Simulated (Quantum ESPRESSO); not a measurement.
# MnAu: cost and accuracy of cutoff, mesh and threshold together, part 2 of 2

Two starts of MnAu are run at each rung of cutoff, mesh and threshold together.

Quantum ESPRESSO 7.5; PBE; plane waves with GBRV 1.5 PBE potentials, no spin-orbit coupling (settings of the first rung).

So far, largest spin moment in the atom's sphere (μB): step 2 (rung 1, start ferro +) 4.06; step 4 (rung 2, start ferro +) 3.96; step 5 (rung 2, start antiferro q=(1/2,1/2,0) +-) 3.98; step 6 (rung 3, start ferro +) 3.96; step 7 (rung 3, start antiferro q=(1/2,1/2,0) +-) 3.97.

**8. Rung 4, start ferro +**

pw.in

```
&CONTROL
  calculation = 'scf'
  prefix = 'pwscf'
  outdir = './tmp'
  pseudo_dir = './pseudo'
  disk_io = 'nowf'
/
&SYSTEM
  ibrav = 0
  celldm(1) = 8
  nat = 2
  ntyp = 2
  ecutwfc = 52
  ecutrho = 364
  nbnd = 22
  occupations = 'smearing'
  smearing = 'fd'
  degauss = 0.00734986
  nspin = 2
  starting_magnetization(1) = 0.2333
  starting_magnetization(2) = 0
/
&ELECTRONS
  conv_thr = 2d-10
  electron_maxstep = 150
  mixing_beta = 0.3
/
ATOMIC_SPECIES
Mn     54.9380 mn_pbe_v1.5.uspp.F.UPF
Au    196.9666 au_pbe_v1.uspp.F.UPF
CELL_PARAMETERS alat
   0.7532271170934    0.0000000000000    0.0000000000000
   0.0000000000000    0.7532271170934    0.0000000000000
   0.0000000000000    0.0000000000000    0.7818418225040
ATOMIC_POSITIONS crystal
Mn      0.5000000000    0.5000000000    0.5000000000
Au      0.0000000000    0.0000000000    0.0000000000
K_POINTS automatic
12 12 12 0 0 0
```

Launch:

```
> OMP_NUM_THREADS=1 mpirun -n 2 pw.x -nk 2 -in pw.in > pw.out
```

The program printed:

```text
     [... lines left out ...]
Program PWSCF v.7.5 starts
     [... lines left out ...]
     number of atoms/cell      =            2
     [... lines left out ...]
     number of electrons       =        26.00
     number of Kohn-Sham states=           22
     kinetic-energy cutoff     =      52.0000  Ry
     charge density cutoff     =     364.0000  Ry
     scf convergence threshold =      2.0E-10
     [... lines left out ...]
     16 Sym. Ops., with inversion, found
     [... lines left out ...]
     number of k points=   196  Fermi-Dirac smearing, width (Ry)=  0.0073
     [... lines left out ...]
     iteration # 13     ecut=    52.00 Ry     beta= 0.30
     [... lines left out ...]
     Magnetic moment per site  (integrated on atomic sphere of radius R)
     atom   1 (R=0.273)  charge= 13.5982  magn=  3.9805
     atom   2 (R=0.273)  charge=  9.1591  magn=  0.0893
     [... lines left out ...]
     the Fermi energy is    14.4582 ev
!    total energy              =    -326.20095307 Ry
     estimated scf accuracy    <          1.6E-11 Ry
     smearing contrib. (-TS)   =      -0.00281275 Ry
     [... lines left out ...]
     total magnetization       =     4.16 Bohr mag/cell
     absolute magnetization    =     4.31 Bohr mag/cell
     convergence has been achieved in  13 iterations
```

It took 1.7 min on 2 MPI ranks of Arm Neoverse V2, shared host; peak memory 0.47 GiB.

This step gave:

```yaml
magnetization: 4.162 μB
final_state: ferromagnetic
largest_moment: 3.981 μB
```

**9. Rung 4, start antiferro q=(1/2,1/2,0) +-**

pw.in

```
&CONTROL
  calculation = 'scf'
  prefix = 'pwscf'
  outdir = './tmp'
  pseudo_dir = './pseudo'
  disk_io = 'nowf'
/
&SYSTEM
  ibrav = 0
  celldm(1) = 8
  nat = 4
  ntyp = 3
  ecutwfc = 52
  ecutrho = 364
  nbnd = 35
  occupations = 'smearing'
  smearing = 'fd'
  degauss = 0.00734986
  nspin = 2
  starting_magnetization(1) = 0.2333
  starting_magnetization(2) = -0.2333
  starting_magnetization(3) = 0
/
&ELECTRONS
  conv_thr = 4d-10
  electron_maxstep = 150
  mixing_beta = 0.3
/
ATOMIC_SPECIES
Mn1    54.9380 mn_pbe_v1.5.uspp.F.UPF
Mn2    54.9380 mn_pbe_v1.5.uspp.F.UPF
Au    196.9666 au_pbe_v1.uspp.F.UPF
CELL_PARAMETERS alat
   1.5064542341868    0.0000000000000    0.0000000000000
   0.7532271170934    0.7532271170934    0.0000000000000
   0.0000000000000    0.0000000000000    0.7818418225040
ATOMIC_POSITIONS crystal
Mn1     0.0000000000    0.5000000000    0.5000000000
Mn2     0.5000000000    0.5000000000    0.5000000000
Au      0.0000000000    0.0000000000    0.0000000000
Au      0.5000000000    0.0000000000    0.0000000000
K_POINTS automatic
6 12 12 0 0 0
```

The program printed:

```text
     [... lines left out ...]
Program PWSCF v.7.5 starts
     [... lines left out ...]
     number of atoms/cell      =            4
     [... lines left out ...]
     number of electrons       =        52.00
     number of Kohn-Sham states=           35
     kinetic-energy cutoff     =      52.0000  Ry
     charge density cutoff     =     364.0000  Ry
     scf convergence threshold =      4.0E-10
     [... lines left out ...]
     16 Sym. Ops., with inversion, found ( 8 have fractional translation)
     [... lines left out ...]
     number of k points=   112  Fermi-Dirac smearing, width (Ry)=  0.0073
     [... lines left out ...]
     iteration # 15     ecut=    52.00 Ry     beta= 0.30
     [... lines left out ...]
     Magnetic moment per site  (integrated on atomic sphere of radius R)
     atom   1 (R=0.273)  charge= 13.5922  magn=  3.9741
     atom   2 (R=0.273)  charge= 13.5922  magn= -3.9741
     atom   3 (R=0.273)  charge=  9.1586  magn= -0.0000
     atom   4 (R=0.273)  charge=  9.1586  magn=  0.0000
     [... lines left out ...]
     the Fermi energy is    14.5452 ev
!    total energy              =    -652.39051328 Ry
     estimated scf accuracy    <          2.0E-10 Ry
     smearing contrib. (-TS)   =      -0.00821791 Ry
     [... lines left out ...]
     total magnetization       =    -0.00 Bohr mag/cell
     absolute magnetization    =     8.40 Bohr mag/cell
     convergence has been achieved in  15 iterations
```

Run time: 4.6 min. Hardware: 2 MPI ranks; peak memory 0.82 GiB; 9.2 min of CPU time.

Read from the output:

- magnetization: 0 μB
- final state: antiferromagnetic
- largest moment: 3.974 μB

**10. Side by side**

Ladder, by row:

```
rung  cutoff (eV)      mesh  state from the first start  state from the second start  second less first (meV a seeded atom)  moment, first (μB)  moment, second (μB)  CPU time (s)
   1          299     4x4x4               ferromagnetic            antiferromagnetic                                   58.1               4.062                3.981         24.24
   2          408     6x6x6               ferromagnetic            antiferromagnetic                                  68.22               3.962                3.978          67.8
   3          544     8x8x8               ferromagnetic            antiferromagnetic                                  73.94               3.961                3.973         192.7
   4          707  12x12x12               ferromagnetic            antiferromagnetic                                   77.5               3.981                3.974           756
```

**11. Outcome**

* range of the largest moment, first start: 3.96 to 4.06 μB; second start 3.97 to 3.98 μB
* range of CPU time: 24 s to 13 min
* range of the energy difference: 58.1 to 77.5 meV a seeded atom
* first rung that agrees with the last (margins below): 3

What this shows: From rung 3 on the states are those of the last rung, the moments stay within 0.05 μB of it and the difference within 3.9 meV; rung 3 took 25 % of its CPU time. Energies are free energies at an electronic temperature of 1160 K, which lowers moments and differences where the moments are itinerant.

[Logs and program files are shortened in this print: banners, set-up blocks, solver, clock and traceback lines can be left out without a mark of their own.]

[Logs are printed without paths, hosts, clocks, repeated set-up lines and the standing remarks that a program may print on its own settings, such as how far it seeks lower states.]

[Hosts, paths, dates, database ids (printed as entryN), source tags and the programs' standing remarks are cut or masked in the printed files.]

[Where a cell is said to come from a database of computed structures, the database is the Materials Project.]
